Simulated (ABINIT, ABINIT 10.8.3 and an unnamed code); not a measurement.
## La2O3 (P-3m1): one GW calculation in two programs

Wanted: a cross-check of GW on La2O3 (P-3m1) between programs and kinds of potentials.

Method: PBE and many-body steps on it, plane waves, in ABINIT 10.8.3 and the unnamed code.

Most raw output is cut from this account.

### 1. The structure

It takes space group P-3m1 (No. 164, trigonal). The conventional cell has a = 3.931 Å, b = 3.931 Å, c = 6.112 Å, α = 90.00°, β = 90.00°, γ = 120.00°. La has 7 O at 2.36 to 2.72 Å nearest. Nearest to O lie 4 La at 2.36 to 2.44 Å. O has 6 La at 2.72 Å nearest. Farther neighbours and most contacts between anions are not listed.

The cell and positions are those that the Materials Project relaxed with its own functionals (PBE, PBE+U or r2SCAN), kept fixed. Spin-orbit coupling is left out unless a step names it.

### 2. Empty states on the mesh, 3×3×2 mesh, 471 bands

This step: ABINIT 10.8.3; DFT, PBE, plane waves, norm-conserving pseudopotentials.

The sums over transitions need many empty states on a uniform mesh; this step solves for them.

run.abi

```
acell 3*1.0 Angstrom
rprim 
  3.930777878010 -0.000000000002 0.000000000000
  -1.965388939003 3.404153498992 0.000000000000
  0.000000000000 0.000000000000 6.111953520000
ntypat 2
znucl 57 8
natom 5
typat 1 1 2 2 2
xred 
  0.666666666667 0.333333333333 0.753764320000
  0.333333333333 0.666666666667 0.246235680000
  0.666666666667 0.333333333333 0.354109350000
  0.333333333333 0.666666666667 0.645890650000
  -0.000000000000 -0.000000000000 0.000000000000
pp_dirpath "pseudos"
pseudos "La.upf, O.upf"
ecut 50
ngkpt 3 3 2
nshiftk 1
shiftk 0 0 0
kptopt 1
chksymbreak 0
iscf -2
irdden 1
istwfk *1
nband 471
nbdbuf 42
tolwfr 1e-09
nstep 60
prtvol 0
indata_prefix "in"
outdata_prefix "out"
tmpdata_prefix "tmp"
```

The run is started by

```bash
> OMP_NUM_THREADS=1 mpirun -n 6 abinit run.abi > log
```

Numbers from this step:

```yaml
gap: 3.940 eV
k_of_the_valence_top: 0.3333, 0, 0.5
k_of_the_conduction_bottom: 0.3333, 0.3333, 0
least_direct_gap: 3.982 eV
k_points_computed: 6
lowest_point_of_the_top_converged_band_above_the_valence_top: 154.9610 eV
```

On this mesh the gap is 3.940 eV.

The density comes from a self-consistent run that is not shown.

### 3. Screening, 3×3×2 mesh, 186 bands, screening to 176.9 eV

The RPA dielectric matrix is built and inverted for each q.

This step: RPA screening on PBE, plane waves, norm-conserving pseudopotentials.

run.abi, as its differences from that of step 2:

```diff
@@ -23,10 +23,11 @@
 chksymbreak 0
-iscf -2
-irdden 1
 istwfk *1
-nband 471
-nbdbuf 42
-tolwfr 1e-09
-nstep 60
-prtvol 0
+occopt 1
+irdwfk 1
+optdriver 3
+nband 186
+ecuteps 6.5
+inclvkb 2
+awtr 1
+symchi 1
 indata_prefix "in"
```

The run is started by

```bash
> OMP_NUM_THREADS=1 mpirun -n 8 abinit run.abi > log
```

This step gave:

```yaml
eps_infinity_with_local_fields_on_this_mesh_along_the_program_s_q_direction: 4.558
the_same_without_local_fields: 4.954
plasma_frequency: 25.97 eV
plane_waves_in_the_screening_matrix: 439
```

Local fields lower ε∞ by 8 %. On a Γ-centred mesh this coarse the value itself is usually too large, while a short band sum pulls it down.

### 4. ABINIT, norm-conserving, Godby-Needs plasmon pole

The self-energy is evaluated for the states that the input lists, and the levels follow from it, in one-shot runs by the linearised quasiparticle equation.

This step: G0W0 on PBE, plane waves, norm-conserving pseudopotentials.

run.abi, as its differences from that of step 3:

```diff
@@ -26,8 +26,19 @@
 irdwfk 1
-optdriver 3
+optdriver 4
 nband 186
+gwcalctyp 0
+ecutsigx 50
+symsigma 1
+nkptgw 3
+kptgw 
+  0.3333333333 0.0000000000 0.5000000000
+  0.3333333333 0.3333333333 0.0000000000
+  0.0000000000 0.0000000000 0.0000000000
+bdgw 
+  19 22
+  19 23
+  18 23
 ecuteps 6.5
-inclvkb 2
-awtr 1
-symchi 1
+irdscr 1
+ppmodel 1
 indata_prefix "in"
```

Numbers from this step:

```yaml
g0w0_gap_on_the_points_computed: 5.084 eV
starting_gap_on_the_mesh: 3.940 eV
k_of_the_valence_top: 0.3333, 0, 0.5
k_of_the_conduction_bottom: 0.3333, 0.3333, 0
z_at_the_valence_top: 0.771
z_at_the_conduction_bottom: 0.827
least_direct_g0w0_gap_on_the_computed_points: 5.144 eV
```

The gap on the mesh goes from 3.94 eV to 5.08 eV, a correction of +1.14 eV.

### 5. Screening, 3×3×2 mesh, 186 bands, screening to 176.9 eV

This step: RPA screening on PBE, plane waves, norm-conserving pseudopotentials.

run.abi, as its differences from that of step 4:

```diff
@@ -26,19 +26,14 @@
 irdwfk 1
-optdriver 4
+optdriver 3
 nband 186
-gwcalctyp 0
-ecutsigx 50
-symsigma 1
-nkptgw 3
-kptgw 
-  0.3333333333 0.0000000000 0.5000000000
-  0.3333333333 0.3333333333 0.0000000000
-  0.0000000000 0.0000000000 0.0000000000
-bdgw 
-  19 22
-  19 23
-  18 23
 ecuteps 6.5
-irdscr 1
-ppmodel 1
+inclvkb 2
+awtr 1
+symchi 1
+gwcalctyp 2
+nfreqre 16
+freqremax 40 eV
+nfreqim 8
+spmeth 1
+nomegasf 120
 indata_prefix "in"
```

Numbers from this step:

- ε∞ with local fields, on this mesh, along the program's q direction: 4.576
- the same without local fields: 4.974
- plasma frequency: 25.97 eV
- plane waves in the screening matrix: 439

### 6. ABINIT, norm-conserving, contour deformation

This step: G0W0 on PBE, plane waves, norm-conserving pseudopotentials.

run.abi, as its differences from that of step 5:

```diff
@@ -26,14 +26,19 @@
 irdwfk 1
-optdriver 3
+optdriver 4
 nband 186
+gwcalctyp 2
+ecutsigx 50
+symsigma 1
+nkptgw 3
+kptgw 
+  0.3333333333 0.0000000000 0.5000000000
+  0.3333333333 0.3333333333 0.0000000000
+  0.0000000000 0.0000000000 0.0000000000
+bdgw 
+  19 22
+  19 23
+  18 23
 ecuteps 6.5
-inclvkb 2
-awtr 1
-symchi 1
-gwcalctyp 2
-nfreqre 16
-freqremax 40 eV
-nfreqim 8
-spmeth 1
-nomegasf 120
+irdscr 1
+gwmem 01
 indata_prefix "in"
```

Numbers from this step:

```
G0W0 gap on the points computed              : 5.125 eV
starting gap on the mesh                     : 3.940 eV
k of the valence top                         : 0.3333, 0, 0.5
k of the conduction bottom                   : 0.3333, 0.3333, 0
Z at the valence top                         : 0.743
Z at the conduction bottom                   : 0.806
least direct G0W0 gap on the computed points : 5.193 eV
```

Against G0W0 in ABINIT (3×3×2 mesh, 186 bands, screening to 176.9 eV, Godby-Needs plasmon pole), the gap moves by +0.041 eV.

### 7. The unnamed code, norm-conserving, Godby-Needs plasmon pole

This step: unnamed code; G0W0 on PBE, plane waves, norm-conserving pseudopotentials.

Now the one-shot GW correction: screening in the RPA, then the self-energy of the levels asked for.

input.yaml

```yaml
crystal:
  lattice:
    - [3.930777878, 0.0, 0.0]
    - [-1.965388939, 3.404153499, 0.0]
    - [0.0, 0.0, 6.11195352]
  atoms:
    - { symbol: La, position: [0.6666666667, 0.3333333333, 0.75376432] }
    - { symbol: La, position: [0.3333333333, 0.6666666667, 0.24623568] }
    - { symbol: O, position: [0.6666666667, 0.3333333333, 0.35410935] }
    - { symbol: O, position: [0.3333333333, 0.6666666667, 0.64589065] }
    - { symbol: O, position: [0.0, 0.0, 0.0] }
kpoints:
  mp_grid: { grid: [3, 3, 2] }
hamiltonian:
  xc: pbe
  pseudopotentials: { kind: nc, accuracy: standard }
scf:
  occupations: { method: fixed }
gw:
  n_empty_bands: 166
  ecut_chi: 176.87
  qp_bands: [v2, c2]
  qp_kpoints:
    - [0.3333333333333, 0.0, 0.5]
    - [0.3333333333333, 0.3333333333333, 0.0]
    - [0.0, 0.0, 0.0]
  screening: { model: godby_needs }
  pair_densities: pseudo
  plasmon_pole_fit_frequency: 25.9689
basis:
  ecutwfc: 1360.57
```

The run is started by

```bash
> dft run input.yaml --threads 8 --pin off --max-ram 14745MiB --backend cpu --events-out ev --progress --plain --runs-dir out
```

It took 4.5 s on 8 threads; peak memory 1.7 GiB; 32 s of CPU time.

This step gave:

```
G0W0 gap on the points computed : 5.136 eV
starting gap on the mesh        : 3.944 eV
Z at the valence top            : 0.7661
Z at the conduction bottom      : 0.8221
k of the valence top            : 0, 0.3333, -0.5
k of the conduction bottom      : 0.3333, 0.3333, 0
gap by the linearised equation  : 5.141 eV
```

Against G0W0 in ABINIT (3×3×2 mesh, 186 bands, screening to 176.9 eV, Godby-Needs plasmon pole), the gap moves by +0.052 eV.

### 8. The unnamed code, PAW, contour deformation

This step: G0W0 on PBE, plane waves, PAW.

input.yaml, as its differences from that of step 7:

```diff
@@ -15,3 +15,2 @@
   xc: pbe
-  pseudopotentials: { kind: nc, accuracy: standard }
 scf:
@@ -26,6 +25,2 @@
     - [0.0, 0.0, 0.0]
-  screening: { model: godby_needs }
-  pair_densities: pseudo
-  plasmon_pole_fit_frequency: 25.9689
-basis:
-  ecutwfc: 1360.57
+  screening: { model: contour_deformation }
```

Elapsed: 2.1 s, on 8 threads; peak memory 0.77 GiB.

This step gave:

| Property | Result |
| --- | --- |
| G0W0 gap on the points computed | 5.418 eV |
| starting gap on the mesh | 3.933 eV |
| Z at the valence top | 0.7395 |
| Z at the conduction bottom | 0.8041 |
| k of the valence top | 0, 0.3333, -0.5 |
| k of the conduction bottom | 0.3333, 0.3333, 0 |
| gap by the linearised equation | 5.435 eV |

Against G0W0 in ABINIT (3×3×2 mesh, 186 bands, screening to 176.9 eV, contour deformation), the gap moves by +0.293 eV.

### 9. The unnamed code, norm-conserving, contour deformation

This step: G0W0 on PBE, plane waves, norm-conserving pseudopotentials.

input.yaml, as its differences from that of step 8:

```diff
@@ -15,2 +15,3 @@
   xc: pbe
+  pseudopotentials: { kind: nc, accuracy: standard }
 scf:
@@ -26 +27,4 @@
   screening: { model: contour_deformation }
+  pair_densities: pseudo
+basis:
+  ecutwfc: 1360.57
```

Run time: 4 s. Hardware: 8 threads; peak memory 1.8 GiB.

This step gave:

- G0W0 gap on the points computed: 5.170 eV
- starting gap on the mesh: 3.944 eV
- k of the valence top: 0, 0.3333, -0.5
- k of the conduction bottom: 0.3333, 0.3333, 0
- gap by the linearised equation: 5.180 eV

Against G0W0 in ABINIT (3×3×2 mesh, 186 bands, screening to 176.9 eV, contour deformation), the gap moves by +0.045 eV.

### 10. Side by side

Times are wall times on the hardware named with each run, good to a factor of about two.

```csv
run,mesh,bands,screening cutoff (eV),DFT gap (eV),gap on the mesh (eV),direct (eV),ε∞ used,time
"ABINIT, norm-conserving, Godby-Needs plasmon pole",3×3×2,186,176.9,3.940,5.084,5.144,4.56,-
"ABINIT, norm-conserving, contour deformation",3×3×2,186,176.9,3.940,5.125,5.193,4.58,-
"unnamed code, norm-conserving, Godby-Needs plasmon pole",3×3×2,186,176.87,3.944,5.136,-,4.56,4.5 s
"unnamed code, PAW, contour deformation",3×3×2,186,176.87,3.933,5.418,-,4.58,2.1 s
"unnamed code, norm-conserving, contour deformation",3×3×2,186,176.87,3.944,5.170,-,4.56,4 s
```

### 11. Summary of results

```
ABINIT, norm-conserving, Godby-Needs plasmon pole : 5.084 eV
ABINIT, norm-conserving, contour deformation      : 5.125 eV
unnamed code, norm-conserving, Godby-Needs plasmon pole : 5.136 eV
unnamed code, PAW, contour deformation                  : 5.418 eV
unnamed code, norm-conserving, contour deformation      : 5.170 eV
known limits                                      : not at the basis limit; f levels unsure; no spin-orbit coupling; coarse k mesh
```

In words: unnamed code, norm-conserving, Godby-Needs plasmon pole lies +0.052 eV from ABINIT, norm-conserving, Godby-Needs plasmon pole; the starts differ by +0.003 eV and the shifts by +0.049 eV. The unnamed code solves the quasiparticle equation for its root while ABINIT linearises it; linearised, the unnamed code gives 5.141 eV, +0.057 eV from ABINIT. The unnamed code, PAW, contour deformation lies +0.293 eV from ABINIT, norm-conserving, contour deformation; the starts differ by −0.007 eV and the shifts by +0.300 eV. The unnamed code solves the quasiparticle equation for its root while ABINIT linearises it; linearised, the unnamed code gives 5.435 eV, +0.310 eV from ABINIT. The unnamed code, norm-conserving, contour deformation lies +0.045 eV from ABINIT, norm-conserving, contour deformation; the starts differ by +0.003 eV and the shifts by +0.042 eV. The unnamed code solves the quasiparticle equation for its root while ABINIT linearises it; linearised, the unnamed code gives 5.180 eV, +0.055 eV from ABINIT. Rows with PAW differ in potentials and in the treatment of core-valence exchange; only pairs with norm-conserving files and the same frequency model test the programs themselves. The unnamed code builds its density on the GW mesh itself and its time holds the whole chain; ABINIT read a density from a denser mesh. Bands and cutoff are finite, so the gap is not at the basis limit. The miss can reach some tenths of an eV and take either sign; the mesh is an error of its own. In the G0W0 runs levels were corrected at 3 k points alone, so a gap called «on the mesh» is the least over those, and an edge elsewhere would be missed. A denser mesh or path gives a starting gap of 3.85 eV: the GW mesh misses a band edge, so its gaps are not the fundamental one. The 3×3×2 mesh is coarse for this cell (its supercell is 12 Å along the shortest edge). The RPA ε∞ on it, from the PBE start, is 4.52 and 4.58; such meshes misread the long-range screening, most where the gap is narrow. Empty 4f levels lie among the conduction bands. Their place in the start is unsure; it enters the screening, and the edge itself where they lie low. The many-body steps are scalar-relativistic: spin-orbit coupling is not in them.

[Paths, hosts, dates, memory and timing lines, banners, echoed tables and standing remarks are left out of the program output.]

[Logs are printed without paths, hosts, clocks, repeated set-up lines and the standing remarks that a program may print on its own settings, such as how far it seeks lower states.]

[Runs of the session that timed out or met a known fault of the program may be left out.]

[Hosts, paths, dates, database ids (printed as entryN), source tags and the programs' standing remarks are cut or masked in the printed files.]

[G0W0 gaps are taken among the corrected bands and points alone; a level outside them can change the order at an edge.]

[Where the unnamed code stands beside ABINIT at settings called matched, ABINIT's density can come from a denser mesh and the files from another edition; pairs whose starting gaps differed by over 0.03 eV were left out, so agreement reads better than it is.]
